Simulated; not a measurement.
# PbS (Galena, Fm-3m): modes against biaxial strain in the (111) plane, part 2 of 3

Aim: how do the optical modes of PbS (Galena, Fm-3m) shift and split under this strain?

DFT PBE, scalar-relativistic, plane waves, PAW; PAW set soft_1.

So far. Step 3 (Tight relaxation): The forces vanish by symmetry and the pressure is -0.001 GPa, within the tolerances set. The cell now holds 27.12 Å³/atom.

The database entry behind the starting cell differs from later determinations by our own check (about 0.1 % short), so it need not match the best structure at ambient conditions.

In doubt: the program warns that the response may not be converged on this k-mesh (step 6), which bears on the force constants and all frequencies.

## (4) Zone-centre response at rest

The modes at rest are the reference of the series, and the response to a field gives the dielectric tensor and the Born charges.

input.yaml

```yaml
crystal:
  lattice:
    - [0.0, 3.0045684582, 3.0045684582]
    - [3.0045684582, 0.0, 3.0045684582]
    - [3.0045684582, 3.0045684582, 0.0]
  atoms:
    - { symbol: S, position: [0.5, 0.5, 0.5] }
    - { symbol: Pb, position: [0.0, 0.0, 0.0] }
kpoints:
  mp_grid: { grid: [16, 16, 16] }
hamiltonian:
  xc: pbe
  pseudopotentials: { kind: paw, paw: { folder: soft_1 } }
scf:
  occupations: { method: fixed }
output:
  eigenvalues: true
phonons:
  method: dfpt
  dielectric: true
  rigid_motions: translations
```

Run with:

```sh
$ dft run input.yaml --threads 4 --pin off --max-ram 10240MiB --backend cpu --events-out ev --progress --plain --runs-dir out
```

Numbers of over 12 decimals in the logs are rounded to 6 here.

The program printed:

```text
[...]
Crystal: 2 atoms, lattice volume = 54.247 Å³
Basis set: ecut = 420 eV, 1067 PW (Γ), exchange–correlation on 60×60×60 points (8 copies of the dense FFT grid, shifted against one another)
Bands: 14, of which v1, the nominal top of the filled ones, is band 10 counted from 1 (9 counted from 0)
Symmetry: 48 space group operations
k-points: 349 of 4096 (irreducible under 8 space group operations, time reversal used)
[...]
SCF iter   1: F=—  HF=-12812.300342 eV  |F-HF|=—  |Δ(HF+E_count)|=         —  Δρ=3.14e-2  dr2=1.22e0  ethr=3.10e-3  ⟨swp⟩=4.9  Hψ=24404  notcnv=0  defer=632
[...]
SCF iter   9: F=-12811.990435 eV  HF=-12811.990435 eV  |F-HF|=1.09e-11  |Δ(HF+E_count)|=  2.13e-10  Δρ=1.23e-7  dr2=7.09e-12  ethr=1.00e-12  ⟨swp⟩=7.8  Hψ=36230  notcnv=0
SCF 1 converged in 9 iterations: F = -12811.990435 eV  dr2 = 7.09e-12
[...]
DFPT response loops at Γ: preconditioner auto → none (the input reference at scf.mixing.eps_inf says where Resta's filter doesn't serve); β = 0.50; Broyden in place of MSR1
── the response to a field inside a basis, on 16×16×16 k-points: an SCF that follows is theirs, and a resumed run solves both again ──
Bands: 11, of which v1, the nominal top of the filled ones, is band 10 counted from 1 (9 counted from 0)
k-points: 408 of 4096 (irreducible under 12 space group operations)
[...]
Eigensolver: Dense (408 Hₖ)
SCF iter   1: F=—  HF=-12811.988580 eV  |F-HF|=—  |Δ(HF+E_count)|=         —  Δρ=1.15e-4  dr2=1.34e-6  ethr=1.00e-1
[...]
SCF iter   3: F=-12811.988582 eV  HF=-12811.988582 eV  |F-HF|=9.55e-9  |Δ(HF+E_count)|=   5.38e-7  Δρ=1.06e-5  dr2=2.03e-8  ethr=1.36e-9
SCF 1 converged in 3 iterations: F = -12811.988582 eV  dr2 = 2.03e-8
[...]
SCF converged after 9 iterations
Free energy (F): -12811.990435 eV
[...]
Internal energy: -12811.990435 eV  (E = F + TS)
E sigma→0 (E₀):  -12811.990435 eV
Fermi energy:    7.919858 eV
[...]
--- Band table (eV; the first three rows and the last of 349) ---
  k-point 0: bands = [... 6 lower, 1.8528, 5.9774, 5.9774, 5.9774, 13.0598, 13.0598, 13.0598, 14.7607]
  k-point 1: bands = [... 6 lower, 1.7473, 5.9871, 5.9871, 6.0562, 12.6795, 12.8412, 12.8412, 14.7524]
  k-point 2: bands = [... 6 lower, 1.4597, 6.0160, 6.0160, 6.2651, 11.9071, 12.3403, 12.3403, 14.6952]
  k-point 348: bands = [... 6 lower, 0.1502, 3.8291, 3.8291, 7.0137, 10.1719, 12.6091, 12.6091, 16.0502]
--- Phonons (Γ-DFPT): 2 representative perturbations + reference, on 349 of 4096 k-points (Σ response iterations 6) ---
  k mesh reduced under 8 symmetry operations, with k and −k counted as one. Each operation leaves every solved perturbation unchanged. A smaller set is not considered because the run solves the response to a homogeneous field
  ASR residual: 6.414e-5 → 0.000e0 eV/Å²; symmetrization residual: 6.163e-6 eV/Å²
  ASR residual per site (eV/Å²): 5.23e-6 6.41e-5
  Γ frequencies (cm⁻¹): 0.00 0.00 0.00 43.09 43.09 43.09
  ε∞ (high-frequency dielectric tensor):
       15.762479    -0.000000    -0.000000
       -0.000000    15.762479     0.000000
       -0.000000     0.000000    15.762479
  ε⁰ (static dielectric tensor: ions relaxed, cell fixed):
      356.130131     0.000000     0.000000
        0.000000   356.130131     0.000000
        0.000000     0.000000   356.130131
  ε⁰ − ε∞ (ionic part):
      340.367652     0.000000     0.000000
        0.000000   340.367652     0.000000
        0.000000     0.000000   340.367652
  softest optical mode at Γ: 43.09 cm⁻¹; the repairs (sum rule, projections) moved no ω² at Γ by more than (0.63 cm⁻¹)²
  Born effective charges Z* (e; rows j = field, columns β = displacement):
    site 0:
        -4.39841   -0.00000   -0.00000
         0.00000   -4.39841    0.00000
         0.00000   -0.00000   -4.39841
    site 1:
         4.39841    0.00000    0.00000
        -0.00000    4.39841   -0.00000
        -0.00000    0.00000    4.39841
  Z* charge neutrality: 4.472e-3 e pre-enforcement
  solved inside a basis spanned on kpoints, on 16×16×16 k-points, its susceptibility summed on 20×20×20: ε∞ is read to err by 6.8e-2, Z* by 2.7e-2 e (field_mesh: kpoints solves on kpoints); Z* is corrected for what the basis lacks
  optical modes at Γ without the LO–TO term, one row a degenerate level:
      ω (cm⁻¹)  modes    IR ((D/Å)²/amu)
         43.09      3            48.2272
  optical modes at Γ + LO–TO along q̂ = [1.0000, 0.0000, 0.0000]:
      ω (cm⁻¹)  modes    IR ((D/Å)²/amu)
         43.09      2            32.1515
        204.83      1            16.0757
  optical modes at Γ + LO–TO along q̂ = [0.0000, 1.0000, 0.0000]:
      ω (cm⁻¹)  modes    IR ((D/Å)²/amu)
         43.09      2            32.1515
        204.83      1            16.0757
  optical modes at Γ + LO–TO along q̂ = [0.0000, 0.0000, 1.0000]:
      ω (cm⁻¹)  modes    IR ((D/Å)²/amu)
         43.09      2            32.1515
        204.83      1            16.0757
```

Elapsed: 80 s, on 4 threads of Arm Neoverse V1, shared host; peak memory 1.4 GiB.

This step gave:

* sum-rule residual before enforcement: 6.41e-5 eV/Å²
* miss of the charge sum rule: 0.004472 e
* estimated error of the dielectric tensor: 0.06815
* estimated error of the Born charges: 0.02724 e
* point group: m-3m
* highest optical mode at the zone centre (no LO-TO term): 43.09 cm⁻¹
* lowest optical zone-centre mode: 43.09 cm⁻¹
* mean high-frequency dielectric constant: 15.76
* largest Born charge (third of the trace): -4.398 e
* mean static dielectric constant: 356.1
* top of the zone-centre spectrum with the field: 204.8 cm⁻¹

Without the LO-TO term. Patterns of degenerate modes are one choice out of their space. The modes at Γ (shares of kinetic energy by element, %):

```tsv
mode	frequency (cm⁻¹)	symmetry	S %	Pb %
1	0.0	acoustic	13	87
2	0.0	acoustic	13	87
3	0.0	acoustic	13	87
4	43.1	T1u	87	13
5	43.1	T1u	87	13
6	43.1	T1u	87	13
```

Displacements in mode 4 (43.1 cm⁻¹), the largest set to 1:
```
S1   0.00 -0.05  1.00
Pb2  0.00  0.01 -0.15
```

Optical modes at the zone centre, without and with the macroscopic field of the longitudinal modes; each column is sorted by frequency, so a row need not hold one and the same mode. Modes with and without the field, by row:

```tsv
rank among optical modes	no field (cm⁻¹)	q along (1, 0, 0) (cm⁻¹)
1	43.1	43.1
2	43.1	43.1
3	43.1	204.8
```

Born charge (rows field, columns displacement) (e), principal values of the symmetric part by kind of site:

```tsv
atom	atoms with these values	low	middle	high	mean
S1	1	-4.40	-4.40	-4.40	-4.40
Pb2	1	4.40	4.40	4.40	4.40
```

In full for S1:

```
-4.40  0.00  0.00
 0.00 -4.40  0.00
 0.00  0.00 -4.40
```

High-frequency dielectric tensor:

```
15.76  0.00  0.00
 0.00 15.76  0.00
 0.00  0.00 15.76
```

Static dielectric tensor (ions relaxed, fixed cell):

```
356.1   0.0   0.0
  0.0 356.1   0.0
  0.0   0.0 356.1
```

Transverse modes. Lines of the infrared spectrum (strongest = 100):

```tsv
position (cm⁻¹)	label	relative intensity
43	T1u	100
```

Before it was imposed, the acoustic sum rule was missed by 6.4e-5 eV/Å² and the charge sum rule by 0.0045 e. Small misses are needed for a sound result but don't prove that mesh and cutoff are converged. The lowest optical mode is real, 43.1 cm⁻¹.

## (5) Relaxation of a member: biaxial strain of -2 % in the (111) plane

The cell takes a biaxial strain of -2 % in the (111) plane. The strained lengths are held, while the rest of the cell and the atoms relax.

input.yaml

```yaml
crystal:
  lattice:
    - [0.0599129767, 3.0043900658, 3.0043900658]
    - [3.0043900658, 0.0599129767, 3.0043900658]
    - [3.0043900658, 3.0043900658, 0.0599129767]
  atoms:
    - { symbol: S, position: [0.5, 0.5, 0.5] }
    - { symbol: Pb, position: [0.0, 0.0, 0.0] }
  conventional_axes: [[-1, 1, 0], [0, -1, 1], [1, 1, 1]]
kpoints:
  mp_grid: { grid: [16, 16, 16] }
hamiltonian:
  xc: pbe
  pseudopotentials: { kind: paw, paw: { folder: soft_1 } }
scf:
  occupations: { method: gaussian, width: 0.02 }
output:
  forces: true
  stress: true
  eigenvalues: true
relax:
  adjacent_minimum: "off"
  f_tol: 0.001
  max_steps: 60
  cell: { stress_tol: 0.01, fix: [a, b, gamma] }
```

The program printed:

```text
[...]
Crystal: 2 atoms, lattice volume = 52.615 Å³
Basis set: ecut = 420 eV, 1001 PW (Γ), exchange–correlation on 60×60×60 points (8 copies of the dense FFT grid, shifted against one another)
Bands: 14, of which v1, the nominal top of the filled ones, is band 10 counted from 1 (9 counted from 0)
Symmetry: 12 space group operations
[...]
k-points: 417 of 4096
[...]
k-point 416: bands = [... 6 lower, -0.6063, 6.6744, 6.6744, 8.4055, 8.8964, 10.5065, 10.5065, 16.8998]
--- Relaxed structure (3 steps of the walk, 3 accepted, 1 SCFs on fresh bases) ---
[...]
cell:  # Å, volume = 53.1307 Å³
    - [0.079731, 3.024209, 3.024209]
    - [3.024209, 0.079731, 3.024209]
    - [3.024209, 3.024209, 0.079731]
  atoms:
    - { symbol: S, position: [0.500000, 0.500000, 0.500000] }
    - { symbol: Pb, position: [0, 0, 0] }
[key lines of the parts left out:]
SCF converged after 9 iterations
Free energy (F): -12811.979288 eV
Fermi energy:    8.499607 eV
P = ⅓ Tr σ = 1.1129 GPa (11.129 kbar)
```

Elapsed: 24 s, on 4 threads; peak memory 0.6 GiB.

Step by step:

```tsv
step	energy less that of the first step (eV)	largest force component (eV/Å)	pressure (GPa)	volume (Å³)
1	0.0000	0.0000	1.70	52.62
2	-0.0012	0.0000	0.96	53.26
3	-0.0013	0.0000	1.11	53.13
4*	-0.0014	0.0000	1.11	53.13
```

Relaxation steps marked * repeat the geometry before them on a plane-wave basis chosen anew for their cell, so energy and pressure can jump there.

The run keeps the 12 symmetry operations that it works with, so distortions that break them were not tested.

```tsv
conventional cell, symmetrised	before	after	change
a (Å)	4.164	4.164	+0.0 %
b (Å)	4.164	4.164	+0.0 %
c (Å)	10.511	10.614	+1.0 %
volume (Å³/atom)	26.31	26.57	+1.0 %
```

Final coordinates:

```xyz
2
Lattice="0.0797 3.0242 3.0242 3.0242 0.0797 3.0242 3.0242 3.0242 0.0797" Properties=species:S:1:pos:R:3 pbc="T T T"
S     3.0641    3.0641    3.0641
Pb    0.0000    0.0000    0.0000
```

This step gave:

```yaml
pressure: 1.113 GPa
gap_on_the_k_mesh: 0.1904 eV
volume_per_atom: 26.57 Å³
```

The forces vanish by symmetry.

The cell grew by 1.0 % in volume.

## (6) Modes of this member: biaxial strain of -2 % in the (111) plane

The zone-centre modes follow for biaxial strain of -2 % in the (111) plane, with the response to a field.

input.yaml, the sections that differ from step 5:

```yaml
crystal:
  lattice:
    - [0.0797314279, 3.024208517, 3.024208517]
    - [3.024208517, 0.0797314279, 3.024208517]
    - [3.024208517, 3.024208517, 0.0797314279]
  atoms:
    - { symbol: S, position: [0.5, 0.5, 0.5] }
    - { symbol: Pb, position: [0.0, 0.0, 0.0] }
output:
  eigenvalues: true
phonons:
  method: dfpt
  dielectric: true
  rigid_motions: translations
# kpoints, hamiltonian, scf: as in step 5
# relax: removed
```

The program printed:

```text
[...]
Crystal: 2 atoms, lattice volume = 53.131 Å³
Basis set: ecut = 420 eV, 1001 PW (Γ), exchange–correlation on 60×60×60 points (8 copies of the dense FFT grid, shifted against one another)
Bands: 14, of which v1, the nominal top of the filled ones, is band 10 counted from 1 (9 counted from 0)
Symmetry: 12 space group operations
k-points: 1098 of 4096 (irreducible under 2 space group operations, time reversal used)
[...]
SCF iter   1: F=—  HF=-12812.279134 eV  |F-HF|=—  |Δ(HF+E_count)|=         —  Δρ=3.13e-2  dr2=1.17e0  ethr=3.10e-3  ⟨swp⟩=7.3  Hψ=103105  notcnv=0
[...]
SCF iter   8: F=-12811.979288 eV  HF=-12811.979288 eV  |F-HF|=1.27e-11  |Δ(HF+E_count)|=   2.26e-9  Δρ=2.72e-7  dr2=3.54e-11  ethr=1.00e-12  ⟨swp⟩=7.9  Hψ=80242  notcnv=0
SCF 1 converged in 8 iterations: F = -12811.979288 eV  dr2 = 3.54e-11
[...]
NSCF: frozen V_eff on 39 k-points
[...]
Bands: 11, of which v1, the nominal top of the filled ones, is band 10 counted from 1 (9 counted from 0)
k-points: 570
[...]
Eigensolver: Dense (570 Hₖ)
SCF iter   1: F=—  HF=-12811.977425 eV  |F-HF|=—  |Δ(HF+E_count)|=         —  Δρ=1.10e-4  dr2=1.20e-6  ethr=1.00e-1
[...]
SCF iter   3: F=-12811.977427 eV  HF=-12811.977427 eV  |F-HF|=1.38e-9  |Δ(HF+E_count)|=   4.62e-7  Δρ=1.06e-5  dr2=2.49e-8  ethr=1.26e-9
SCF 1 converged in 3 iterations: F = -12811.977427 eV  dr2 = 2.49e-8
[...]
WARN: field response: ε∞ stands inside a basis, on 18×18×18 points; the force constants stand on the 16×16×16 k-mesh, whose period is 12.92 times the interband length at k = (0.0000, 0.0000, -0.5000), direct gap 0.391 eV, under 14: take them and everything formed from them as unconverged, and compare with a denser kpoints.mp_grid
SCF converged after 8 iterations
Free energy (F): -12811.979288 eV
[...]
Internal energy: -12811.979288 eV  (E = F + TS)
E sigma→0 (E₀):  -12811.979288 eV
Fermi energy:    8.499605 eV
[...]
--- Band table (eV; the first three rows and the last of 1098) ---
  k-point 0: bands = [... 6 lower, 2.1956, 6.0028, 6.3013, 6.3013, 13.4391, 13.4391, 13.4603, 14.7151]
  k-point 1: bands = [... 6 lower, 2.0866, 6.0259, 6.3089, 6.3697, 13.0388, 13.2081, 13.2166, 14.8354]
  k-point 2: bands = [... 6 lower, 1.7901, 6.0770, 6.3317, 6.5636, 12.2296, 12.6722, 12.6847, 14.9989]
  k-point 1097: bands = [... 6 lower, -0.6063, 6.6744, 6.6744, 8.4055, 8.8964, 10.5065, 10.5065, 16.8998]
[...]
ASR residual: 1.067e-4 → 0.000e0 eV/Å²; symmetrization residual: 6.710e-6 eV/Å²
  ASR residual per site (eV/Å²): 8.31e-5 1.07e-4
  Γ frequencies (cm⁻¹): 0.00 0.00 0.00 34.47 68.75 68.75
  ε∞ (high-frequency dielectric tensor):
       16.506946     0.401069     0.401069
        0.401069    16.506946     0.401069
        0.401069     0.401069    16.506946
  ε⁰ (static dielectric tensor: ions relaxed, cell fixed):
      313.817200   171.682658   171.682658
      171.682658   313.817200   171.682658
      171.682658   171.682658   313.817200
  ε⁰ − ε∞ (ionic part):
      297.310254   171.281589   171.281589
      171.281589   297.310254   171.281589
      171.281589   171.281589   297.310254
[...]
Born effective charges Z* (e; rows j = field, columns β = displacement):
    site 0:
        -4.40870   -0.18298   -0.18298
        -0.18298   -4.40870   -0.18298
        -0.18298   -0.18298   -4.40870
    site 1:
         4.40870    0.18298    0.18298
         0.18298    4.40870    0.18298
         0.18298    0.18298    4.40870
  Z* charge neutrality: 5.475e-3 e pre-enforcement
  solved inside a basis spanned on kpoints, on 18×18×18 k-points transformed towards the longest dipole: ε∞ is read to err by 6.3e-2, Z* by 2.3e-2 e (field_mesh: kpoints solves on kpoints); Z* is corrected for what the basis lacks
  optical modes at Γ without the LO–TO term, one row a degenerate level:
      ω (cm⁻¹)  modes    IR ((D/Å)²/amu)
         34.47      1            18.9437
         68.75      2            29.6763
  optical modes at Γ + LO–TO along q̂ = [1.0000, 0.0000, 0.0000]:
      ω (cm⁻¹)  modes    IR ((D/Å)²/amu)
         49.93      1            17.5136
         68.75      1            14.8381
        206.97      1            16.2682
  optical modes at Γ + LO–TO along q̂ = [0.0000, 1.0000, 0.0000]:
      ω (cm⁻¹)  modes    IR ((D/Å)²/amu)
         49.93      1            17.5136
         68.75      1            14.8381
        206.97      1            16.2682
  optical modes at Γ + LO–TO along q̂ = [0.0000, 0.0000, 1.0000]:
      ω (cm⁻¹)  modes    IR ((D/Å)²/amu)
         49.93      1            17.5136
         68.75      1            14.8381
        206.97      1            16.2682
```

Elapsed: 2.4 min, on 4 threads; peak memory 2.7 GiB; 8.7 min of CPU time.

This step gave:

| Property | Result |
| --- | --- |
| sum-rule residual before enforcement | 1.07e-4 eV/Å² |
| miss of the charge sum rule | 0.005475 e |
| estimated error of the dielectric tensor | 0.06272 |
| estimated error of the Born charges | 0.02258 e |
| point group | -3m |
| highest optical mode at the zone centre (no LO-TO term) | 68.75 cm⁻¹ |
| lowest optical zone-centre mode | 34.47 cm⁻¹ |
| mean high-frequency dielectric constant | 16.51 |
| largest Born charge (third of the trace) | -4.409 e |
| mean static dielectric constant | 313.8 |
| top of the zone-centre spectrum with the field | 207.0 cm⁻¹ |

Without the LO-TO term. Patterns of degenerate modes are one choice out of their space. The modes at Γ (shares of kinetic energy by element, %):

```tsv
mode	frequency (cm⁻¹)	symmetry	S %	Pb %
1	0.0	acoustic	13	87
2	0.0	acoustic	13	87
3	0.0	acoustic	13	87
4	34.5	A2u	87	13
5	68.8	Eu	87	13
6	68.8	Eu	87	13
```

Displacements in mode 4 (34.5 cm⁻¹), the largest set to 1:
```
S1   1.00  1.00  1.00
Pb2 -0.15 -0.15 -0.15
```

Displacements in mode 5 (68.8 cm⁻¹), the largest set to 1:
```
S1  -0.13  1.00 -0.87
Pb2  0.02 -0.15  0.13
```

Transverse modes. Infrared lines, with heights relative to the strongest:

```tsv
position (cm⁻¹)	label	relative intensity
34	A2u	64
69	Eu	100
```

Without the LO-TO term the lowest optical mode is real, 34.5 cm⁻¹, and the highest lies at 68.8 cm⁻¹.

The log warns of the k mesh: “the force constants stand on the 16×16×16 k-mesh, whose period is 12.92 times the interband length at k = (0.0000, 0.0000, -0.5000), direct gap 0.391 eV, under 14: take them and everything formed from them as unconverged”. So the frequencies of this run count as unconverged too.

## (7) Relaxation of a member: biaxial strain of +4 % in the (111) plane

The cell takes a biaxial strain of +4 % in the (111) plane. The strained lengths are held, while the rest of the cell and the atoms relax.

input.yaml, the sections that differ from step 6:

```yaml
crystal:
  lattice:
    - [-0.1403015761, 2.9844496203, 2.9844496203]
    - [2.9844496203, -0.1403015761, 2.9844496203]
    - [2.9844496203, 2.9844496203, -0.1403015761]
  atoms:
    - { symbol: S, position: [0.5, 0.5, 0.5] }
    - { symbol: Pb, position: [0.0, 0.0, 0.0] }
  conventional_axes: [[-1, 1, 0], [0, -1, 1], [1, 1, 1]]
output:
  forces: true
  stress: true
  eigenvalues: true
relax:
  adjacent_minimum: "off"
  f_tol: 0.001
  max_steps: 60
  cell: { stress_tol: 0.01, fix: [a, b, gamma] }
# kpoints, hamiltonian, scf: as in step 6
# phonons: removed
```

The program printed:

```text
[...]
Crystal: 2 atoms, lattice volume = 56.911 Å³
Basis set: ecut = 420 eV, 1109 PW (Γ), exchange–correlation on 60×60×60 points (8 copies of the dense FFT grid, shifted against one another)
Bands: 14, of which v1, the nominal top of the filled ones, is band 10 counted from 1 (9 counted from 0)
Symmetry: 12 space group operations
[...]
k-points: 417 of 4096
[...]
k-point 416: bands = [... 6 lower, -0.7748, 5.7688, 5.7688, 7.0380, 7.5866, 9.1048, 9.1048, 16.0513]
--- Relaxed structure (3 steps of the walk, 3 accepted, 1 SCFs on fresh bases) ---
[...]
cell:  # Å, volume = 56.3102 Å³
    - [-0.160807, 2.963944, 2.963944]
    - [2.963944, -0.160807, 2.963944]
    - [2.963944, 2.963944, -0.160807]
  atoms:
    - { symbol: S, position: [0.5, 0.5, 0.500000] }
    - { symbol: Pb, position: [0, 0, 0] }
[key lines of the parts left out:]
SCF converged after 9 iterations
Free energy (F): -12811.949881 eV
Fermi energy:    7.498734 eV
P = ⅓ Tr σ = -1.9310 GPa (-19.310 kbar)
```

It took 23 s on 4 threads; peak memory 0.6 GiB.

Relaxation path:

```tsv
step	energy less that of the first step (eV)	largest force component (eV/Å)	pressure (GPa)	volume (Å³)
1	0.0000	0.0000	-2.36	56.91
2	-0.0013	0.0000	-1.94	56.33
3	-0.0013	0.0000	-1.93	56.31
4*	-0.0012	0.0000	-1.93	56.31
```

Relaxation steps marked * repeat the geometry before them on a plane-wave basis chosen anew for their cell, so energy and pressure can jump there.

The run keeps the 12 symmetry operations that it works with, so distortions that break them were not tested.

```tsv
conventional cell, symmetrised	before	after	change
a (Å)	4.419	4.419	-0.0 %
b (Å)	4.419	4.419	-0.0 %
c (Å)	10.095	9.989	-1.1 %
volume (Å³/atom)	28.46	28.16	-1.1 %
```

Final coordinates:

```
S Pb
1.0
    -0.16081    2.96394    2.96394
     2.96394   -0.16081    2.96394
     2.96394    2.96394   -0.16081
S Pb
1 1
Direct
  0.50000 0.50000 0.50000
  0.00000 0.00000 0.00000
```

This step gave:

```
pressure          : -1.931 GPa
gap on the k-mesh : 0.1780 eV
volume per atom   : 28.16 Å³
```

The forces vanish by symmetry.

The cell shrank by 1.1 % in volume.

(Continued in part 3 of 3.)

[Logs are printed without paths, hosts, clocks, repeated set-up lines and the standing remarks that a program may print on its own settings, such as how far it seeks lower states.]

[Hosts, paths, dates, database ids (printed as entryN), source tags and the programs' standing remarks are cut or masked in the printed files.]
